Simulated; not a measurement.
Entries from a set of simulations; values are calculated unless marked as measured. Some values are withheld and marked by numbers in brackets.

```
KZnF3 (Pm-3m): phonons and vibrational spectra
1.0
     4.12790    0.00000    0.00000
     0.00000    4.12790    0.00000
     0.00000    0.00000    4.12790
K Zn F
1 1 3
Direct
  0.00000 0.00000 0.00000
  0.50000 0.50000 0.50000
  0.50000 0.50000 0.00000
  0.00000 0.50000 0.50000
  0.50000 0.00000 0.50000
# method: DFT PBE, scalar-relativistic, plane waves, PAW; PAW set soft_1
# program: unnamed code
# settings of one run: cutoff 420 eV, 6×6×6 k-mesh, fixed occupations, PAW set soft 1
# cost: 3 runs, 1.8 min in all on 4 threads of Intel Xeon at 2.50GHz (Skylake/Cascade Lake), shared host (the runs of this entry)
# notes: These are harmonic frequencies at zero temperature: anharmonic shifts, linewidths and thermal expansion are left out.
# space group after relaxation (within 0.01 Å): Pm-3m
# volume per atom: 14.1 Å³
# gap on the k-mesh: 3.71 eV
# highest optical mode at the zone centre (no LO-TO term): [1]
# top of the zone-centre spectrum with the field: 453 cm⁻¹
# lowest optical zone-centre mode: 114 cm⁻¹
# mean high-frequency dielectric constant: 2.37
# mean static dielectric constant: 10.6
# largest Born charge (third of the trace): 2.34 e
# imaginary modes at Γ (the only wavevector solved): none
```

**Question.** What are the withheld values?

[1] highest optical mode at the zone centre (no LO-TO term) (KZnF3 (Pm-3m)): 377 cm⁻¹. Without the field, the optical modes at Γ span 114 to 377 cm⁻¹.

[Logs are printed without paths, hosts, clocks, repeated set-up lines and the standing remarks that a program may print on its own settings, such as how far it seeks lower states.]

[Hosts, paths, dates, database ids (printed as entryN), source tags and the programs' standing remarks are cut or masked in the printed files.]
